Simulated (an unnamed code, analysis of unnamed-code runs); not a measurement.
# KPF6 (R-3): the host for defect calculations, part 4 of 4

Aim: the runs on the perfect crystal KPF6 (R-3) that a defect calculation needs first.

unnamed code; plane-wave PAW DFT, PBEsol; relaxation of the host's cell and atoms; PAW set soft_1 (the session's first sound run).

So far. Step 3 (Dielectric tensors of the host): The principal values of the electronic dielectric tensor are 1.89, 1.89 and 1.92. The principal values of the static dielectric tensor are 5.15, 7.50 and 7.50.

### 7. Defect free supercell relaxed from displaced atoms

This step: plane-wave PAW DFT, PBEsol; relaxation of the defect-free supercell from random displacements, a test of the host's stability; PAW set soft_1 (unnamed code).

The input, pristine.rattled/input.yaml:

```yaml
crystal:
  lattice:
    - [7.2998080818, 4.214546161, 4.715862171]
    - [-7.2998080818, 4.214546161, 4.715862171]
    - [0.0, -8.4290923221, 4.715862171]
  atoms:
    - { symbol: K, position: [0.25, 0.25, 0.25] }
    - { symbol: P, position: [0.0, 0.0, 0.0] }
    - { symbol: F, position: [0.1244320694, 0.4624187364, 0.1136652218] }
    - { symbol: F, position: [0.1136652218, 0.1244320694, 0.4624187364] }
    - { symbol: F, position: [0.0375812636, 0.3863347782, 0.3755679306] }
    - { symbol: F, position: [0.3863347782, 0.3755679306, 0.0375812636] }
    - { symbol: F, position: [0.3755679306, 0.0375812636, 0.3863347782] }
    - { symbol: F, position: [0.4624187364, 0.1136652218, 0.1244320694] }
    - { symbol: K, position: [0.25, 0.25, 0.75] }
    - { symbol: P, position: [0.0, 0.0, 0.5] }
    - { symbol: F, position: [0.1244320694, 0.4624187364, 0.6136652218] }
    - { symbol: F, position: [0.1136652218, 0.1244320694, 0.9624187364] }
    - { symbol: F, position: [0.0375812636, 0.3863347782, 0.8755679306] }
    - { symbol: F, position: [0.3863347782, 0.3755679306, 0.5375812636] }
    - { symbol: F, position: [0.3755679306, 0.0375812636, 0.8863347782] }
    - { symbol: F, position: [0.4624187364, 0.1136652218, 0.6244320694] }
    - { symbol: K, position: [0.25, 0.75, 0.25] }
    - { symbol: P, position: [0.0, 0.5, 0.0] }
    - { symbol: F, position: [0.1244320694, 0.9624187364, 0.1136652218] }
    - { symbol: F, position: [0.1136652218, 0.6244320694, 0.4624187364] }
    - { symbol: F, position: [0.0375812636, 0.8863347782, 0.3755679306] }
    - { symbol: F, position: [0.3863347782, 0.8755679306, 0.0375812636] }
    - { symbol: F, position: [0.3755679306, 0.5375812636, 0.3863347782] }
    - { symbol: F, position: [0.4624187364, 0.6136652218, 0.1244320694] }
    - { symbol: K, position: [0.25, 0.75, 0.75] }
    - { symbol: P, position: [0.0, 0.5, 0.5] }
    - { symbol: F, position: [0.1244320694, 0.9624187364, 0.6136652218] }
    - { symbol: F, position: [0.1136652218, 0.6244320694, 0.9624187364] }
    - { symbol: F, position: [0.0375812636, 0.8863347782, 0.8755679306] }
    - { symbol: F, position: [0.3863347782, 0.8755679306, 0.5375812636] }
    - { symbol: F, position: [0.3755679306, 0.5375812636, 0.8863347782] }
    - { symbol: F, position: [0.4624187364, 0.6136652218, 0.6244320694] }
    - { symbol: K, position: [0.75, 0.25, 0.25] }
    - { symbol: P, position: [0.5, 0.0, 0.0] }
    - { symbol: F, position: [0.6244320694, 0.4624187364, 0.1136652218] }
    - { symbol: F, position: [0.6136652218, 0.1244320694, 0.4624187364] }
    - { symbol: F, position: [0.5375812636, 0.3863347782, 0.3755679306] }
    - { symbol: F, position: [0.8863347782, 0.3755679306, 0.0375812636] }
    - { symbol: F, position: [0.8755679306, 0.0375812636, 0.3863347782] }
    - { symbol: F, position: [0.9624187364, 0.1136652218, 0.1244320694] }
    - { symbol: K, position: [0.75, 0.25, 0.75] }
    - { symbol: P, position: [0.5, 0.0, 0.5] }
    - { symbol: F, position: [0.6244320694, 0.4624187364, 0.6136652218] }
    - { symbol: F, position: [0.6136652218, 0.1244320694, 0.9624187364] }
    - { symbol: F, position: [0.5375812636, 0.3863347782, 0.8755679306] }
    - { symbol: F, position: [0.8863347782, 0.3755679306, 0.5375812636] }
    - { symbol: F, position: [0.8755679306, 0.0375812636, 0.8863347782] }
    - { symbol: F, position: [0.9624187364, 0.1136652218, 0.6244320694] }
    - { symbol: K, position: [0.75, 0.75, 0.25] }
    - { symbol: P, position: [0.5, 0.5, 0.0] }
    - { symbol: F, position: [0.6244320694, 0.9624187364, 0.1136652218] }
    - { symbol: F, position: [0.6136652218, 0.6244320694, 0.4624187364] }
    - { symbol: F, position: [0.5375812636, 0.8863347782, 0.3755679306] }
    - { symbol: F, position: [0.8863347782, 0.8755679306, 0.0375812636] }
    - { symbol: F, position: [0.8755679306, 0.5375812636, 0.3863347782] }
    - { symbol: F, position: [0.9624187364, 0.6136652218, 0.1244320694] }
    - { symbol: K, position: [0.75, 0.75, 0.75] }
    - { symbol: P, position: [0.5, 0.5, 0.5] }
    - { symbol: F, position: [0.6244320694, 0.9624187364, 0.6136652218] }
    - { symbol: F, position: [0.6136652218, 0.6244320694, 0.9624187364] }
    - { symbol: F, position: [0.5375812636, 0.8863347782, 0.8755679306] }
    - { symbol: F, position: [0.8863347782, 0.8755679306, 0.5375812636] }
    - { symbol: F, position: [0.8755679306, 0.5375812636, 0.8863347782] }
    - { symbol: F, position: [0.9624187364, 0.6136652218, 0.6244320694] }
basis:
  ecutwfc: 420
  xc_grid: 2
hamiltonian:
  xc: pbesol
  pseudopotentials: { kind: paw, paw: { folder: soft_1 }, xc_functional: pbe }
kpoints:
  mp_grid: { grid: [1, 1, 1] }
scf:
  occupations: { method: fermi_dirac, width: 0.01 }
  max_iter: 80
output:
  forces: true
relax:
  f_tol: 0.01
  max_steps: 120
  random_displacement: { amplitude: 0.08, seed: 9317 }
checkpoint:
  write: "../pristine.rattled.run"
  compress: false
  write_wavefunctions: false
  write_every: 100000
```

On the command line:

```
dft run input.yaml --threads 4 --pin off --max-ram 11304MiB --backend cpu --events-out ev --progress --plain --runs-dir out
```

Numbers of over 12 decimals in the logs are rounded to 6 here.

What it wrote:

```text
[...]
Crystal: 64 atoms, lattice volume = 870.512 Å³
Basis set: ecut = 420 eV, 16965 PW (Γ), exchange–correlation on 144×144×144 points (8 copies of the dense FFT grid, shifted against one another)
Bands: 288, of which v1, the nominal top of the filled ones, is band 224 counted from 1 (223 counted from 0)
Symmetry: 1 space group operations
k-points: 1
[...]
SCF iter   1: F=—  HF=-56543.854393 eV  |F-HF|=—  |Δ(HF+E_count)|=         —  Δρ=7.13e-2  dr2=6.28e1  ethr=3.10e-3  ⟨swp⟩=9.0  Hψ=1535  notcnv=0  defer=3
[...]
SCF iter  10: F=-56514.671969 eV  HF=-56514.671968 eV  |F-HF|=6.32e-7  |Δ(HF+E_count)|=   5.26e-7  Δρ=9.60e-6  dr2=5.97e-7  ethr=5.58e-10  ⟨swp⟩=4.0  Hψ=1041  notcnv=0
SCF 1 converged in 10 iterations: F = -56514.671969 eV  dr2 = 5.97e-7
[...]
relax step   1: F+E_penalty+E_count = -56514.67196911 eV  Δ(F+E_penalty+E_count) = +0.000e0 eV  max|allowed force component| = 4.826e0 eV/Å  Δτ_max = 0.0000 Å  (10 SCF iters, dr2 threshold 2.50e-6 eV, accepted)
[...]
relax step   2: F+E_penalty+E_count = -56516.31229324 eV  Δ(F+E_penalty+E_count) = -1.640e0 eV  max|allowed force component| = 3.370e0 eV/Å  Δτ_max = 0.1922 Å  (7 SCF iters, dr2 threshold 1.00e-4 eV, accepted)
relax step   3: F+E_penalty+E_count = -56517.60938471 eV  Δ(F+E_penalty+E_count) = -1.297e0 eV  max|allowed force component| = 2.908e-1 eV/Å  Δτ_max = 0.1899 Å  (7 SCF iters, dr2 threshold 1.00e-4 eV, accepted)
relax step   4: F+E_penalty+E_count = -56517.66621490 eV  Δ(F+E_penalty+E_count) = -5.683e-2 eV  max|allowed force component| = 1.112e-2 eV/Å  Δτ_max = 0.0894 Å  (7 SCF iters, dr2 threshold 5.29e-6 eV, accepted)
relax step   5: F+E_penalty+E_count = -56517.66621522 eV  Δ(F+E_penalty+E_count) = -3.198e-7 eV  max|allowed force component| = 1.106e-2 eV/Å  Δτ_max = 0.0000 Å  (3 SCF iters, accepted)
relax step   6: F+E_penalty+E_count = -56517.66873276 eV  Δ(F+E_penalty+E_count) = -2.518e-3 eV  max|allowed force component| = 2.170e-3 eV/Å  Δτ_max = 0.0264 Å  (7 SCF iters, accepted)
SCF iter   1: F=—  HF=-56517.667010 eV  |F-HF|=—  |Δ(HF+E_count)|=         —  Δρ=1.56e-3  dr2=3.18e-3  ethr=7.11e-6  ⟨swp⟩=4.0  Hψ=657  notcnv=0  defer=56
[...]
SCF iter   6: F=-56517.669009 eV  HF=-56517.669009 eV  |F-HF|=5.18e-9  |Δ(HF+E_count)|=   2.51e-7  Δρ=3.06e-6  dr2=5.43e-8  ethr=2.23e-11  ⟨swp⟩=5.0  Hψ=939  notcnv=0
SCF 7 converged in 6 iterations: F = -56517.669009 eV  dr2 = 5.43e-8
relax step   7: F+E_penalty+E_count = -56517.66900924 eV  Δ(F+E_penalty+E_count) = -2.765e-4 eV  max|allowed force component| = 6.313e-3 eV/Å  Δτ_max = 0.0138 Å  (6 SCF iters, accepted)
SCF converged after 6 iterations
Free energy (F): -56517.669009 eV
[...]
Internal energy: -56517.669009 eV  (E = F + TS)
E sigma→0 (E₀):  -56517.669009 eV
Fermi energy:    4.116445 eV
[...]
--- Forces (eV/Å), atoms counted from 1 ---
  atom   1  K     -0.00030188    -0.00043504     0.00149082
  atom   2  P     -0.00472524    -0.00129647     0.00028748
  atom   3  F     -0.00184362     0.00022569    -0.00091429
  atom   4  F      0.00078384    -0.00145094    -0.00096953
  atom   5  F     -0.00131453    -0.00086135     0.00122451
  atom   6  F      0.00032585     0.00072949     0.00035643
  atom   7  F     -0.00031601     0.00082216    -0.00130513
  atom   8  F      0.00096347     0.00094501    -0.00129173
  atom   9  K      0.00005720     0.00077294     0.00005821
  atom  10  P     -0.00164889    -0.00161130    -0.00129347
  atom  11  F     -0.00234369     0.00001483    -0.00012385
  atom  12  F      0.00116748     0.00040209    -0.00022567
  atom  13  F     -0.00133380    -0.00084791     0.00023808
  atom  14  F      0.00013385     0.00067822     0.00151417
  atom  15  F      0.00071184    -0.00063745     0.00042550
  atom  16  F      0.00009372     0.00038480    -0.00105894
  atom  17  K     -0.00005575    -0.00037625    -0.00070586
  atom  18  P      0.00525432     0.00036683     0.00363191
  atom  19  F      0.00118184    -0.00011684     0.00034349
  atom  20  F     -0.00036702    -0.00260211    -0.00139724
  atom  21  F     -0.00028352    -0.00027507     0.00082238
  atom  22  F     -0.00061560     0.00096963     0.00093957
  atom  23  F      0.00288068    -0.00024137     0.00166513
  atom  24  F     -0.00048170     0.00066905    -0.00041625
  atom  25  K      0.00119852    -0.00008446     0.00038902
  atom  26  P      0.00284056     0.00201150    -0.00422404
  atom  27  F     -0.00107266     0.00017698     0.00018378
  atom  28  F     -0.00088028    -0.00041883    -0.00056056
  atom  29  F      0.00047631     0.00021177     0.00009612
  atom  30  F     -0.00083085     0.00037386     0.00012695
  atom  31  F     -0.00055369     0.00095741    -0.00025739
  atom  32  F      0.00109964     0.00032419     0.00024025
  atom  33  K     -0.00045730    -0.00065082     0.00163734
  atom  34  P      0.00028652     0.00248667    -0.00329264
  atom  35  F      0.00017868    -0.00021544     0.00067628
  atom  36  F      0.00019444    -0.00171306    -0.00146683
  atom  37  F      0.00044811     0.00019764     0.00116741
  atom  38  F     -0.00141376    -0.00026601    -0.00029590
  atom  39  F      0.00171148    -0.00025431     0.00080877
  atom  40  F      0.00154052     0.00111501    -0.00070811
[...]
atom  53  F     -0.00022960    -0.00058636    -0.00005368
  atom  54  F      0.00029364    -0.00022811    -0.00042890
  atom  55  F      0.00158638    -0.00064544     0.00111260
  atom  56  F     -0.00089727     0.00044456    -0.00106518
  atom  57  K      0.00015349     0.00086290    -0.00108154
  atom  58  P     -0.00437089    -0.00026748    -0.00450667
  atom  59  F     -0.00172149     0.00046122    -0.00167685
  atom  60  F      0.00017679    -0.00002549    -0.00001919
  atom  61  F     -0.00220470    -0.00273430     0.00297450
  atom  62  F     -0.00000104     0.00160732     0.00156756
  atom  63  F     -0.00109820     0.00042806    -0.00025017
  atom  64  F     -0.00083722    -0.00038183     0.00048690
  max |Σ_I F_I| component: 1.59e-5 eV/Å
--- Relaxed structure (7 steps of the walk, 7 accepted, 0 SCFs on fresh bases) ---
  F+E_penalty+E_count = -56517.66900924 eV   max|allowed force component| = 6.313e-3 eV/Å
  atoms:
    - { symbol: K, position: [0.248644, 0.250715, 0.249363] }
    - { symbol: P, position: [-0.001366, 0.000670, -0.000489] }
    - { symbol: F, position: [0.122534, 0.463010, 0.113856] }
    - { symbol: F, position: [0.113152, 0.124420, 0.461906] }
    - { symbol: F, position: [0.036230, 0.386208, 0.375661] }
    - { symbol: F, position: [0.384299, 0.377035, 0.036988] }
    - { symbol: F, position: [0.374925, 0.038457, 0.384988] }
    - { symbol: F, position: [0.461089, 0.115126, 0.123181] }
    - { symbol: K, position: [0.248705, 0.250723, 0.749490] }
    - { symbol: P, position: [-0.001357, 0.000794, 0.499526] }
    - { symbol: F, position: [0.122332, 0.462996, 0.613815] }
    - { symbol: F, position: [0.113097, 0.124347, 0.961911] }
    - { symbol: F, position: [0.036452, 0.386151, 0.875708] }
    - { symbol: F, position: [0.384220, 0.377159, 0.537031] }
    - { symbol: F, position: [0.375045, 0.038354, 0.885008] }
    - { symbol: F, position: [0.461045, 0.115301, 0.623128] }
    - { symbol: K, position: [0.248815, 0.750713, 0.249436] }
    - { symbol: P, position: [-0.001139, 0.500642, -0.000614] }
    - { symbol: F, position: [0.122289, 0.963105, 0.114016] }
    - { symbol: F, position: [0.113223, 0.624338, 0.461792] }
    - { symbol: F, position: [0.036153, 0.886280, 0.375829] }
    - { symbol: F, position: [0.384142, 0.876994, 0.037003] }
    - { symbol: F, position: [0.374978, 0.538390, 0.384910] }
    - { symbol: F, position: [0.461318, 0.615159, 0.123100] }
    - { symbol: K, position: [0.248594, 0.750794, 0.749339] }
    - { symbol: P, position: [-0.001312, 0.500690, 0.499378] }
    - { symbol: F, position: [0.122306, 0.963116, 0.613965] }
    - { symbol: F, position: [0.113372, 0.624287, 0.961786] }
    - { symbol: F, position: [0.036250, 0.886183, 0.875867] }
    - { symbol: F, position: [0.384143, 0.877151, 0.537026] }
    - { symbol: F, position: [0.375197, 0.538341, 0.884950] }
    - { symbol: F, position: [0.461112, 0.615321, 0.623035] }
    - { symbol: K, position: [0.748671, 0.250626, 0.249329] }
    - { symbol: P, position: [0.498675, 0.000668, -0.000523] }
    - { symbol: F, position: [0.622475, 0.462972, 0.113832] }
    - { symbol: F, position: [0.613088, 0.124511, 0.461818] }
    - { symbol: F, position: [0.536237, 0.386293, 0.375711] }
    - { symbol: F, position: [0.884382, 0.376980, 0.036985] }
    - { symbol: F, position: [0.874969, 0.038460, 0.385097] }
    - { symbol: F, position: [0.960994, 0.115159, 0.123161] }
    - { symbol: K, position: [0.748783, 0.250774, 0.749460] }
    - { symbol: P, position: [0.498606, 0.000834, 0.499418] }
    - { symbol: F, position: [0.622389, 0.463237, 0.613848] }
    - { symbol: F, position: [0.613202, 0.124336, 0.961936] }
    - { symbol: F, position: [0.536365, 0.386163, 0.875691] }
    - { symbol: F, position: [0.884150, 0.377029, 0.536937] }
    - { symbol: F, position: [0.874958, 0.038246, 0.885014] }
    - { symbol: F, position: [0.961137, 0.115306, 0.623246] }
    - { symbol: K, position: [0.748781, 0.750650, 0.249481] }
    - { symbol: P, position: [0.498832, 0.500663, -0.000610] }
    - { symbol: F, position: [0.622297, 0.962980, 0.113933] }
    - { symbol: F, position: [0.613142, 0.624455, 0.461711] }
    - { symbol: F, position: [0.536188, 0.886368, 0.375726] }
    - { symbol: F, position: [0.884156, 0.877004, 0.037119] }
    - { symbol: F, position: [0.875042, 0.538375, 0.384918] }
    - { symbol: F, position: [0.961305, 0.615129, 0.123072] }
    - { symbol: K, position: [0.748615, 0.750777, 0.749548] }
    - { symbol: P, position: [0.498693, 0.500803, 0.499381] }
    - { symbol: F, position: [0.622300, 0.963215, 0.613877] }
    - { symbol: F, position: [0.613370, 0.624290, 0.961800] }
    - { symbol: F, position: [0.536250, 0.886206, 0.875746] }
    - { symbol: F, position: [0.884123, 0.877166, 0.537155] }
    - { symbol: F, position: [0.875211, 0.538261, 0.884918] }
    - { symbol: F, position: [0.961142, 0.615166, 0.623070] }
```

The job ended after 35 s (4 threads of Arm Neoverse V1, shared host; peak memory 1.1 GiB; 2.2 min of CPU time).

The steps of the relaxation:

| step | energy less that of the first step (eV) | largest force component (eV/Å) |
| --- | --- | --- |
| 1 | 0.0000 | 4.8264 |
| 2 | -1.6403 | 3.3701 |
| 3 | -2.9374 | 0.2908 |
| 4 | -2.9942 | 0.0111 |
| 5 | -2.9942 | 0.0111 |
| 6 | -2.9968 | 0.0022 |
| 7 | -2.9970 | 0.0063 |

The atoms that moved most (Å, from the sites as typed, ahead of the random displacement, the mean shift of all atoms taken out):

| atom | dx | dy | dz | length |
| --- | --- | --- | --- | --- |
| F28 | 0.014 | 0.001 | 0.000 | 0.014 |
| F60 | 0.014 | 0.001 | 0.000 | 0.014 |
| F62 | -0.013 | -0.001 | 0.000 | 0.013 |
| F63 | 0.007 | 0.011 | 0.000 | 0.013 |
| F32 | -0.007 | 0.011 | 0.000 | 0.013 |
| F19 | -0.006 | -0.011 | 0.000 | 0.013 |
| F30 | -0.013 | 0.000 | 0.000 | 0.013 |
| F31 | 0.006 | 0.011 | 0.001 | 0.013 |

The relaxation ends 47 meV an atom lower than the displaced start, with a largest force component of 0.0063 eV/Å.

### 8. Summary of results

| Property | Result |
| --- | --- |
| primitive cell vectors, lengths | 4.829, 4.829, 4.829 Å |
| electronic dielectric constant | principal values (1.89, 1.89, 1.92) |
| static dielectric constant | principal values (5.15, 7.50, 7.50) |
| gap on the k-mesh of the response run (PBEsol) | 7.25 eV |
| supercell relaxed in its symmetry less the displaced and relaxed one | 0.000 eV |
| energy an atom at the zone centre alone less that on the dense mesh | 0.001 eV |

What this shows: Step 7: The energy fell by 2.997 eV from the randomly displaced start; against the sites as typed, F28 ends farthest off, by 0.01 Å, once the mean shift is taken out. The displaced cell ends within 0.01 eV of the symmetric one relaxed in its symmetry, so no lower structure shows in this supercell. The k-mesh can miss the band edges, so this gap is an upper bound at this level. All at zero temperature.

[Logs are printed without paths, hosts, clocks, repeated set-up lines and the standing remarks that a program may print on its own settings, such as how far it seeks lower states.]

[Hosts, paths, dates, database ids (printed as entryN), source tags and the programs' standing remarks are cut or masked in the printed files.]

[Runs of the host that timed out are not shown.]

[For some hosts the program warned that the k-mesh of the response run may be too coarse for force constants and the static dielectric constant; such warnings are not always shown.]
